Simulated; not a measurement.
**Muon sites in SiO2**

Wanted: stable muon positions in SiO2, their energies and their couplings to electrons and nuclei. The muon is a hydrogen atom in the runs.

Calculated with an electronic-structure code; DFT, PBE, plane-wave PAW, PAW set soft_2, spin-polarised where the cell is neutral, scalar-relativistic.

**1. Set-up**

The cell holds 25 atoms: 8 Si, 16 O and 1 H. Its edges and angles: a = 6.715 Å, b = 6.715 Å, c = 8.866 Å, α = 112.3°, β = 67.7°, γ = 90.0°. It derives from SiO2. Nearest the centre at fractional (0.003, 0.507, -0.003): H25 at 0.00 Å, O11 at 2.30 Å, O24 at 2.33 Å, O14 at 2.34 Å, O17 at 2.40 Å, Si2 at 2.99 Å, Si3 at 3.00 Å, Si4 at 3.04 Å. The cell carries charge +1.

**2. Start at (0.003, 0.507, -0.003), cell charge +1**

The muon is put into a void, 2.30 Å from the nearest atom. The cell has one electron fewer, as for a bare positive muon.

Input file input.yaml:

```yaml
crystal:
  lattice:
    - [4.7481, -4.7481, 0.0]
    - [4.7481, 4.7481, 0.0]
    - [0.0, -4.7481, 7.488]
  atoms:
    - { symbol: Si, position: [0.625, 0.375, 0.25] }
    - { symbol: Si, position: [0.875, 0.625, 0.75] }
    - { symbol: Si, position: [0.125, 0.875, 0.25] }
    - { symbol: Si, position: [0.375, 0.125, 0.75] }
    - { symbol: Si, position: [0.0, 0.0, 0.0] }
    - { symbol: Si, position: [0.25, 0.25, 0.5] }
    - { symbol: Si, position: [0.5, 0.5, 0.0] }
    - { symbol: Si, position: [0.75, 0.75, 0.5] }
    - { symbol: O, position: [0.50081, 0.37581, 0.125] }
    - { symbol: O, position: [0.75081, 0.62581, 0.625] }
    - { symbol: O, position: [0.00081, 0.87581, 0.125] }
    - { symbol: O, position: [0.25081, 0.12581, 0.625] }
    - { symbol: O, position: [0.49919, 0.25081, 0.375] }
    - { symbol: O, position: [0.74919, 0.50081, 0.875] }
    - { symbol: O, position: [0.99919, 0.75081, 0.375] }
    - { symbol: O, position: [0.24919, 0.00081, 0.875] }
    - { symbol: O, position: [0.87419, 0.24919, 0.125] }
    - { symbol: O, position: [0.12419, 0.49919, 0.625] }
    - { symbol: O, position: [0.37419, 0.74919, 0.125] }
    - { symbol: O, position: [0.62419, 0.99919, 0.625] }
    - { symbol: O, position: [0.62581, 0.62419, 0.375] }
    - { symbol: O, position: [0.87581, 0.87419, 0.875] }
    - { symbol: O, position: [0.12581, 0.12419, 0.375] }
    - { symbol: O, position: [0.37581, 0.37419, 0.875] }
    - { symbol: H, position: [0.00344, 0.50709, -0.00267] }
total_charge: 1
kpoints:
  mp_grid: { grid: [2, 2, 2] }
scf:
  lower_state_search: "off"
  occupations: { method: fermi_dirac, width: 0.02 }
hamiltonian:
  xc: pbe
output:
  efg: { contact_densities: true, quadrupole_moments_barn: { O: -0.02558 } }
  forces: true
# [... lines on directions and stored grids left out ...]
relax:
  f_tol: 0.03
  max_steps: 35
```

The run is started by

```sh
> dft run input.yaml --threads 2 --pin off --max-ram 5120MiB --backend cpu --events-out ev --progress --plain --runs-dir out
```

Numbers of over 12 decimals in the logs are rounded to 6 here.

The program printed:

```text
Engine: dft, aarch64-unknown-linux-gnu
Pseudopotentials: kind: paw
Pseudopotential: Si, paw, valence charge 4, recommended cutoff 420 eV (normal), Si.paw
Pseudopotential: O, paw, valence charge 6, recommended cutoff 420 eV (normal), O.paw
Pseudopotential: H, paw, valence charge 1, recommended cutoff 420 eV (normal), H.paw
Functional definition: PBE
  parameter kappa = 0.804
  parameter beta = 0.066725
  exchange = pbe_x(kappa = kappa, mu = beta*pi^2/3)
  correlation = pbe_c(beta = beta)
Crystal: 25 atoms, lattice volume = 337.626 Å³
Basis set: ecut = 420 eV, 6625 PW (Γ), exchange–correlation on 90×90×120 points (8 copies of the dense FFT grid, shifted against one another)
Bands: 89, of which v1, the nominal top of the filled ones, is band 64 counted from 1 (63 counted from 0)
Symmetry: 1 space group operations
Space group: P1 (ITA 1), of the structure as read, at distance tolerance 7.0e-5 Å
k-points: 8
Non-local potential: Si, projectors of the file, l = 0: 2, l = 1: 2, l = 2: 2
Non-local potential: O, projectors of the file, l = 0: 2, l = 1: 2, l = 2: 1
Non-local potential: H, projectors of the file, l = 0: 2, l = 1: 1
PAW form: soft (Blöchl's): semilocal exchange-correlation on the pseudo side does not see the compensation charge
PAW one-centre angular grid: Si, 110 points (default); XC on 64 Gauss nodes
PAW one-centre angular grid: O, 110 points (default); XC on 64 Gauss nodes
PAW one-centre angular grid: H, 110 points (default); XC on 64 Gauss nodes
Initial density: superposition of atomic densities (neutral atoms scaled as one to the charged cell's electrons: chi_scale 0, normalization atom), corrected by the library's trained network
Initial wavefunctions: pseudopotential atomic-orbital guess
Functional: x = pbe(κ = 0.804, μ = 0.219515), c = pbe(β = 0.066725)
SCF iter   1: F=—  HF=-14210.239529 eV  |F-HF|=—  |Δ(HF+E_count)|=         —  Δρ=3.15e-2  dr2=6.05e0  ethr=1.77e-3  ⟨swp⟩=6.5  Hψ=3312  notcnv=0  defer=82
preconditioner: auto → Resta (q_TF=auto, 2.321 Å⁻¹)  ε∞=2.9  [insulator: Δε(μ)=3.836 eV  Ē_g=16.739 eV  σ=0.020 eV  W_gap=1.00  n_scr=76 (ndim 8)  ℏωp=22.9 eV  f_vac=0.181  D(μ)=0.00/eV (n_scr^D=0)  ε∞_Penn≈2.9]
SCF iter   2: F=—  HF=-14208.388589 eV  |F-HF|=—  |Δ(HF+E_count)|=    1.85e0  Δρ=1.19e-2  dr2=1.01e0  ethr=1.77e-3  ⟨swp⟩=3.0  Hψ=1155  notcnv=0  defer=153
SCF iter   3: F=—  HF=-14208.077585 eV  |F-HF|=—  |Δ(HF+E_count)|=   3.11e-1  Δρ=4.82e-3  dr2=6.07e-2  ethr=7.87e-4  ⟨swp⟩=3.8  Hψ=1045  notcnv=0  defer=153
SCF iter   4: F=—  HF=-14208.067151 eV  |F-HF|=—  |Δ(HF+E_count)|=   1.04e-2  Δρ=2.38e-3  dr2=1.33e-2  ethr=4.74e-5  ⟨swp⟩=3.0  Hψ=1171  notcnv=0  defer=153
[...]
Fermi energy:    4.125405 eV
[...]
--- Forces (eV/Å), atoms counted from 1 ---
  atom   1  Si    -0.00102604     0.00215492    -0.00166085
  atom   2  Si    -0.00561313    -0.00011144     0.00141443
  atom   3  Si     0.00200852     0.00411307     0.00024937
  atom   4  Si    -0.00155783     0.00050001    -0.00120023
  atom   5  Si    -0.00474022     0.00162242    -0.00360910
  atom   6  Si    -0.00140451     0.00422468     0.00347871
  atom   7  Si     0.00138601     0.00257577    -0.00090616
  atom   8  Si     0.00708971    -0.00205992     0.00426677
[...]
atom  22  O      0.00664205     0.00571258     0.00225935
  atom  23  O     -0.00022762    -0.00140870     0.00120333
  atom  24  O      0.00132582    -0.00159677     0.00087600
  atom  25  H      0.01961801     0.00215616     0.00523923
  max |Σ_I F_I| component: 2.77e-5 eV/Å
--- PAW observables at the nuclei: V_zz in 10²¹ V/m², potentials from the cell's mean, atoms counted from 1 ---
[...]
atom  24  O  V_zz =    +8.810186   η = 0.3556   by run symmetry: allowed   C_q = -5.4493 MHz
            electrostatic potential = -618.324437 V   contact ρ = 2154.135771 e/Å³
  atom  25  H  V_zz =    +3.652857   η = 0.1426   by run symmetry: allowed
            electrostatic potential = -33.736506 V   contact ρ = 2.800355 e/Å³
--- Band table (eV; the first three rows and the last of 8) ---
  k-point 0: bands = [... 60 lower, 1.1024, 1.1427, 1.2195, 1.3285, 6.9155, 9.2140, 9.9500, 9.9984, ... 21 higher]
  k-point 1: bands = [... 60 lower, 1.0978, 1.1483, 1.1895, 1.3067, 7.6988, 8.4029, 9.6641, 10.2497, ... 21 higher]
  k-point 2: bands = [... 60 lower, 1.0976, 1.1564, 1.2021, 1.2321, 7.9906, 8.7099, 9.5687, 9.8712, ... 21 higher]
  k-point 7: bands = [... 60 lower, 1.0405, 1.1004, 1.1323, 1.1921, 8.3949, 9.1901, 9.3697, 9.6118, ... 21 higher]
--- Relaxed structure (17 steps of the walk, 15 accepted, 0 SCFs on fresh bases) ---
  F+E_penalty+E_count = -14211.90846033 eV   max|allowed force component| = 1.962e-2 eV/Å
  atoms:
    - { symbol: Si, position: [0.622653, 0.363004, 0.247641] }
    - { symbol: Si, position: [0.878705, 0.615863, 0.743564] }
    - { symbol: Si, position: [0.135539, 0.860531, 0.255722] }
    - { symbol: Si, position: [0.384260, 0.119331, 0.743215] }
    - { symbol: Si, position: [0.00635744, 0.00284874, -0.014023] }
    - { symbol: Si, position: [0.250632, 0.240788, 0.497596] }
    - { symbol: Si, position: [0.509230, 0.488520, -0.00575634] }
    - { symbol: Si, position: [0.746393, 0.736062, 0.497565] }
    - { symbol: O, position: [0.505309, 0.358888, 0.116739] }
    - { symbol: O, position: [0.745329, 0.613122, 0.624134] }
    - { symbol: O, position: [0.00222112, 0.856555, 0.116333] }
    - { symbol: O, position: [0.248998, 0.117000, 0.624254] }
    - { symbol: O, position: [0.501446, 0.233194, 0.368935] }
    - { symbol: O, position: [0.761531, 0.503208, 0.882116] }
    - { symbol: O, position: [0.998861, 0.726964, 0.364852] }
    - { symbol: O, position: [0.259358, -0.00115617, 0.875600] }
[...]
- { symbol: O, position: [0.622763, 0.615198, 0.369650] }
    - { symbol: O, position: [0.881178, 0.868423, 0.867833] }
    - { symbol: O, position: [0.121773, 0.113688, 0.372763] }
    - { symbol: O, position: [0.388427, 0.370347, 0.864250] }
    - { symbol: H, position: [-0.086604, 0.739992, 0.100797] }
[key lines of the parts left out:]
SCF converged after 7 iterations
Free energy (F): -14211.908460 eV
```

Wall time 2.1 min (2 threads of Arm Neoverse V1, shared host); peak memory 0.78 GiB.

Step by step:

| step | energy less that of the first step (eV) | largest force component (eV/Å) |
| --- | --- | --- |
| 1 | 0.0000 | 1.5926 |
| 2 | -0.1979 | 1.2247 |
| 3 | -0.5461 | 1.3396 |
| 4 | -0.9131 | 1.8096 |
| 5 | -1.4690 | 2.6215 |
| 6 | -2.4895 | 2.8517 |
| 7 | -3.2287 | 4.3956 |
| 8 | -3.6730 | 0.8216 |
| 9 | -3.7498 | 0.7514 |
| 10 | -3.7953 | 0.3663 |
| 11 | -3.8205 | 0.2004 |
| 12 | -3.8367 | 0.1101 |
| 13 | -3.8401 | 0.0602 |
| 14 | -3.8400 | 0.0954 |
| 15 | -3.8401 | 0.0606 |
| 16 | -3.8400 | 0.0954 |
| 17 | -3.8406 | 0.0196 |

Relaxation steps 14, 16 were tried and not accepted.

The atoms that moved most (Å):

```
atom      dx      dy      dz  length
 H25   0.678   1.042   0.775   1.465
 Si3  -0.019  -0.146   0.043   0.153
 O15  -0.115  -0.063  -0.076   0.152
 Si5   0.044   0.050  -0.105   0.124
 O11  -0.085  -0.057  -0.065   0.121
 O14   0.070  -0.081   0.053   0.120
 O13  -0.073  -0.066  -0.045   0.108
  O9  -0.059  -0.062  -0.062   0.106
```

The relaxed structure:

```xyz
25
Lattice="4.7481 -4.7481 0.0000 4.7481 4.7481 0.0000 0.0000 -4.7481 7.4880" Properties=species:S:1:pos:R:3 pbc="T T T"
Si    4.6800   -2.4087    1.8543
Si    7.0964   -4.7785    5.5678
Si    4.7294    2.2281    1.9148
Si    2.3911   -4.7868    5.5652
Si    0.0437    0.0499   -0.1050
Si    2.3333   -2.4094    3.7260
Si    4.7374   -0.0710   -0.0431
Si    7.0388   -2.4115    3.7258
O     4.1033   -1.2495    0.8741
O     6.4501   -3.5912    4.6735
O     4.0776    3.5041    0.8711
O     1.7378   -3.5908    4.6744
O     3.4881   -3.0254    2.7626
O     6.0051   -5.4149    6.6053
O     8.1944   -3.0233    2.7320
O     1.2260   -5.3944    6.5565
O     5.3249   -3.6207    0.9542
O     2.9462   -1.2041    4.6233
O     5.3188    1.1293    0.9097
O     7.6996   -1.2326    4.6217
O     5.8780   -1.7911    2.7679
O     8.3073   -4.1811    6.4983
O     1.1180   -1.8083    2.7912
O     3.6027   -4.1894    6.4715
H     3.1024    3.4462    0.7548
```

Nearest to the muon at the end: O 0.98 Å, Si 2.33 Å, Si 2.34 Å, O 2.55 Å, O 2.60 Å, O 2.64 Å. The second moment of the nuclear dipoles gives a zero-field width Δ of 0.019 μs⁻¹, carried by rare isotopes, so the decay isn't the Gaussian Kubo-Toyabe form.

**3. Start at (0.003, 0.507, -0.003), neutral cell**

The muon is put into a void, 2.30 Å from the nearest atom. The cell keeps the electron, as for muonium.

Changes to input.yaml since step 2:

```diff
@@ -30,4 +30,5 @@
     - { symbol: O, position: [0.37581, 0.37419, 0.875] }
-    - { symbol: H, position: [0.00344, 0.50709, -0.00267] }
-total_charge: 1
+    - { symbol: H, position: [0.00344, 0.50709, -0.00267], spin: 0.8 }
+magnetization:
+  spin_polarized: true
 kpoints:
```

The program printed:

```text
[...]
Crystal: 25 atoms, lattice volume = 337.626 Å³
Basis set: ecut = 420 eV, 6625 PW (Γ), exchange–correlation on 90×90×120 points (8 copies of the dense FFT grid, shifted against one another)
Bands: 90, of which v1, the nominal top of the filled ones, is band 65 counted from 1 (64 counted from 0)
Symmetry: 1 space group operations
[...]
k-points: 8
[...]
Starting moments: Σ|m| = 0.8 μB on 1 of 25 sites
[...]
SCF iter   1: F=—  HF=-14219.137217 eV  |F-HF|=—  |Δ(HF+E_count)|=         —  Δρ=6.20e-2 (↑6.20e-2 ↓6.10e-2)  dr2=4.65e1  dr2_m=3.72e-2  M=1.000 μB ∫|m|=1.003 μB  β_m=1.00  ethr=3.10e-3  ⟨swp⟩=6.4  Hψ=6378  notcnv=0  defer=63
[...]
spin=Collinear: Resta preconditioning applied to the charge; magnetization (m = ρ↑ − ρ↓) channel mixes plain (no charge-response kernel on spin).
[...]
- { symbol: Si, position: [-1.7759733895655744e-5, 0.000415551, 0.000189001] }
    - { symbol: Si, position: [0.249575, 0.250875, 0.501047] }
    - { symbol: Si, position: [0.500293, 0.500114, -0.000445416] }
    - { symbol: Si, position: [0.750757, 0.749706, 0.498705] }
    - { symbol: O, position: [0.499811, 0.374524, 0.124534] }
    - { symbol: O, position: [0.750256, 0.624440, 0.623687] }
    - { symbol: O, position: [-0.0010746, 0.879235, 0.127727] }
    - { symbol: O, position: [0.248902, 0.124006, 0.625153] }
    - { symbol: O, position: [0.499813, 0.250397, 0.376066] }
    - { symbol: O, position: [0.749037, 0.499005, 0.872007] }
    - { symbol: O, position: [1.001729, 0.749053, 0.374599] }
    - { symbol: O, position: [0.250556, -6.577043905370283e-5, 0.875216] }
[...]
- { symbol: O, position: [0.623921, 0.626261, 0.374572] }
    - { symbol: O, position: [0.874332, 0.875934, 0.875260] }
    - { symbol: O, position: [0.124349, 0.126388, 0.376030] }
    - { symbol: O, position: [0.379043, 0.373658, 0.872057] }
    - { symbol: H, position: [-0.000150464, 0.500382, 0.000314462] }
[key lines of the parts left out:]
SCF converged after 6 iterations
Magnetization: 1.0000 μB (65.0000 up, 64.0000 down)
Free energy (F): -14205.792789 eV
Fermi energy:    5.031585 eV
```

Run time: 67 s. Hardware: 2 threads; peak memory 0.9 GiB; 2.2 min of CPU time.

Step by step:

```csv
step,energy less that of the first step (eV),largest force component (eV/Å)
1,0.0000,0.1478
2,-0.0088,0.1076
3,-0.0204,0.0482
4,-0.0209,0.0038
```

The atoms that moved most (Å):

```
atom      dx      dy      dz  length
 H25  -0.049  -0.029   0.022   0.061
 O24   0.013  -0.004  -0.022   0.026
 O14  -0.009   0.006  -0.022   0.025
 O11   0.007   0.012   0.020   0.025
 O17  -0.003  -0.010   0.020   0.023
 O18   0.022   0.003   0.001   0.022
 O21   0.001   0.021  -0.003   0.021
 O15   0.004  -0.018  -0.003   0.019
```

The relaxed structure:

```xyz
25
Lattice="4.7481 -4.7481 0.0000 4.7481 4.7481 0.0000 0.0000 -4.7481 7.4880" Properties=species:S:1:pos:R:3 pbc="T T T"
Si    4.7445   -2.3696    1.8771
Si    7.1273   -4.7412    5.6090
Si    4.7560    2.3720    1.8771
Si    2.3728   -4.7526    5.6090
Si    0.0019    0.0012    0.0014
Si    2.3762   -2.3729    3.7518
Si    4.7500    0.0013   -0.0033
Si    7.1243   -2.3729    3.7343
O     4.1514   -1.1862    0.9325
O     6.5272   -3.5587    4.6702
O     4.1696    3.5733    0.9564
O     1.7706   -3.5613    4.6811
O     3.5621   -2.9699    2.8160
O     5.9258   -5.3276    6.5296
O     8.3129   -2.9784    2.8050
O     1.1894   -5.3456    6.5536
O     5.3305   -3.5710    0.9563
O     2.9816   -1.1845    4.6814
O     5.3490    1.1888    0.9322
O     7.7213   -1.1871    4.6704
O     5.9360   -1.7674    2.8048
O     8.3104   -4.1482    6.5539
O     1.1905   -1.7757    2.8157
O     3.5739   -4.1662    6.5300
H     2.3751    2.3751    0.0024
```

Nearest to the muon at the end: O 2.36 Å, O 2.36 Å, O 2.36 Å, O 2.36 Å, Si 3.03 Å, Si 3.03 Å. The cell keeps 1.00 μB; muon coupling A_iso 4649 MHz.

**4. Start at (0.497, 0.342, 0.226), cell charge +1**

The muon is put 0.97 Å from its nearest atom, a rough guess at a bonding site. The cell has one electron fewer, as for a bare positive muon.

Changes to input.yaml since step 3:

```diff
@@ -30,5 +30,4 @@
     - { symbol: O, position: [0.37581, 0.37419, 0.875] }
-    - { symbol: H, position: [0.00344, 0.50709, -0.00267], spin: 0.8 }
-magnetization:
-  spin_polarized: true
+    - { symbol: H, position: [0.49686, 0.34246, 0.22611] }
+total_charge: 1
 kpoints:
@@ -43,3 +42,2 @@
   forces: true
-# [... lines on directions and stored grids left out ...]
 relax:
```

The program printed:

```text
[...]
Crystal: 25 atoms, lattice volume = 337.626 Å³
Basis set: ecut = 420 eV, 6625 PW (Γ), exchange–correlation on 90×90×120 points (8 copies of the dense FFT grid, shifted against one another)
Bands: 89, of which v1, the nominal top of the filled ones, is band 64 counted from 1 (63 counted from 0)
Symmetry: 1 space group operations
[...]
k-points: 8
[...]
SCF iter   1: F=—  HF=-14201.184713 eV  |F-HF|=—  |Δ(HF+E_count)|=         —  Δρ=1.99e-2  dr2=1.38e0  ethr=1.77e-3  ⟨swp⟩=7.2  Hψ=3592  notcnv=0  defer=73
[...]
SCF iter   7: F=-14200.716621 eV  HF=-14200.716625 eV  |F-HF|=4.22e-6  |Δ(HF+E_count)|=   3.28e-5  Δρ=5.88e-5  dr2=9.57e-6  ethr=1.76e-8  ⟨swp⟩=4.0  Hψ=2280  notcnv=0
SCF 1 converged in 7 iterations: F = -14200.716621 eV  dr2 = 9.57e-6
[...]
- { symbol: Si, position: [0.126859, 0.881128, 0.255160] }
    - { symbol: Si, position: [0.376215, 0.122382, 0.751745] }
    - { symbol: Si, position: [0.00418144, -0.00252338, 0.00182609] }
    - { symbol: Si, position: [0.253149, 0.251729, 0.505656] }
    - { symbol: Si, position: [0.501796, 0.510765, -0.00628474] }
    - { symbol: Si, position: [0.756727, 0.757134, 0.506009] }
    - { symbol: O, position: [0.497784, 0.374057, 0.130755] }
    - { symbol: O, position: [0.754315, 0.624634, 0.626929] }
    - { symbol: O, position: [0.000158282, 0.876766, 0.130494] }
    - { symbol: O, position: [0.250511, 0.121022, 0.627031] }
    - { symbol: O, position: [0.505916, 0.251181, 0.379476] }
    - { symbol: O, position: [0.754896, 0.499282, 0.878052] }
    - { symbol: O, position: [1.007877, 0.758316, 0.383234] }
    - { symbol: O, position: [0.256439, 0.00105247, 0.882079] }
[...]
- { symbol: O, position: [0.634233, 0.631649, 0.375425] }
    - { symbol: O, position: [0.876329, 0.877349, 0.878454] }
    - { symbol: O, position: [0.137900, 0.133577, 0.369571] }
    - { symbol: O, position: [0.369873, 0.374873, 0.882548] }
    - { symbol: H, position: [0.387240, 0.278005, 0.138793] }
[key lines of the parts left out:]
SCF converged after 6 iterations
Free energy (F): -14211.908438 eV
Fermi energy:    4.124006 eV
```

Elapsed: 66 s, on 2 threads; peak memory 0.75 GiB.

Step by step:

```
step  energy less that of the first step (eV)  largest force component (eV/Å)
   1                                   0.0000                         30.6639
   2                                  -5.3035                         14.7179
   3                                  -8.3648                          6.6773
   4                                  -9.8889                          2.6578
   5                                 -10.5214                          1.3558
   6                                 -10.8203                          1.0894
   7                                 -11.0331                          0.7243
   8                                 -11.1789                          0.1812
   9                                 -11.1910                          0.1303
  10                                 -11.1917                          0.0546
  11                                 -11.1918                          0.0207
```

The atoms that moved most (Å):

```
atom      dx      dy      dz  length
 H25  -0.827   0.629  -0.654   1.227
 Si1   0.092  -0.122   0.101   0.183
 O23   0.102   0.013  -0.041   0.111
 O15   0.077  -0.045   0.062   0.108
 Si7   0.060   0.072  -0.047   0.105
 O16   0.036  -0.067   0.053   0.092
 Si8   0.066  -0.027   0.045   0.084
 O18   0.052  -0.045   0.038   0.078
```

Final coordinates:

```cif
data_structure
_symmetry_space_group_name_H-M 'P 1'
_symmetry_Int_Tables_number 1
_cell_length_a 6.7148
_cell_length_b 6.7148
_cell_length_c 8.8665
_cell_angle_alpha 112.251
_cell_angle_beta 67.749
_cell_angle_gamma 90.000
_cell_volume 337.63
loop_
_atom_site_label
_atom_site_type_symbol
_atom_site_fract_x
_atom_site_fract_y
_atom_site_fract_z
_atom_site_occupancy
Si1 Si 0.64080 0.37849 0.26346 1
Si2 Si 0.88121 0.62639 0.75154 1
Si3 Si 0.12686 0.88113 0.25516 1
Si4 Si 0.37621 0.12238 0.75174 1
Si5 Si 0.00418 0.99748 0.00183 1
Si6 Si 0.25315 0.25173 0.50566 1
Si7 Si 0.50180 0.51076 0.99372 1
Si8 Si 0.75673 0.75713 0.50601 1
O9 O 0.49778 0.37406 0.13076 1
O10 O 0.75431 0.62463 0.62693 1
O11 O 0.00016 0.87677 0.13049 1
O12 O 0.25051 0.12102 0.62703 1
O13 O 0.50592 0.25118 0.37948 1
O14 O 0.75490 0.49928 0.87805 1
O15 O 0.00788 0.75832 0.38323 1
O16 O 0.25644 0.00105 0.88208 1
O17 O 0.88243 0.25216 0.12402 1
O18 O 0.13180 0.50247 0.63006 1
O19 O 0.37931 0.75469 0.12971 1
O20 O 0.62892 0.00589 0.63035 1
O21 O 0.63423 0.63165 0.37542 1
O22 O 0.87633 0.87735 0.87845 1
O23 O 0.13790 0.13358 0.36957 1
O24 O 0.36987 0.37487 0.88255 1
H25 H 0.38724 0.27801 0.13879 1
```

Nearest to the muon at the end: O 0.98 Å, Si 2.33 Å, Si 2.34 Å, O 2.61 Å, O 2.62 Å, O 2.63 Å. The second moment of the nuclear dipoles gives a zero-field width Δ of 0.019 μs⁻¹, carried by rare isotopes, so the decay isn't the Gaussian Kubo-Toyabe form.

(Part 1 of 2 ends here.)

[Logs are printed without paths, hosts, clocks, repeated set-up lines and the standing remarks that a program may print on its own settings, such as how far it seeks lower states.]

[Hosts, paths, dates, database ids (printed as entryN), source tags and the programs' standing remarks are cut or masked in the printed files.]
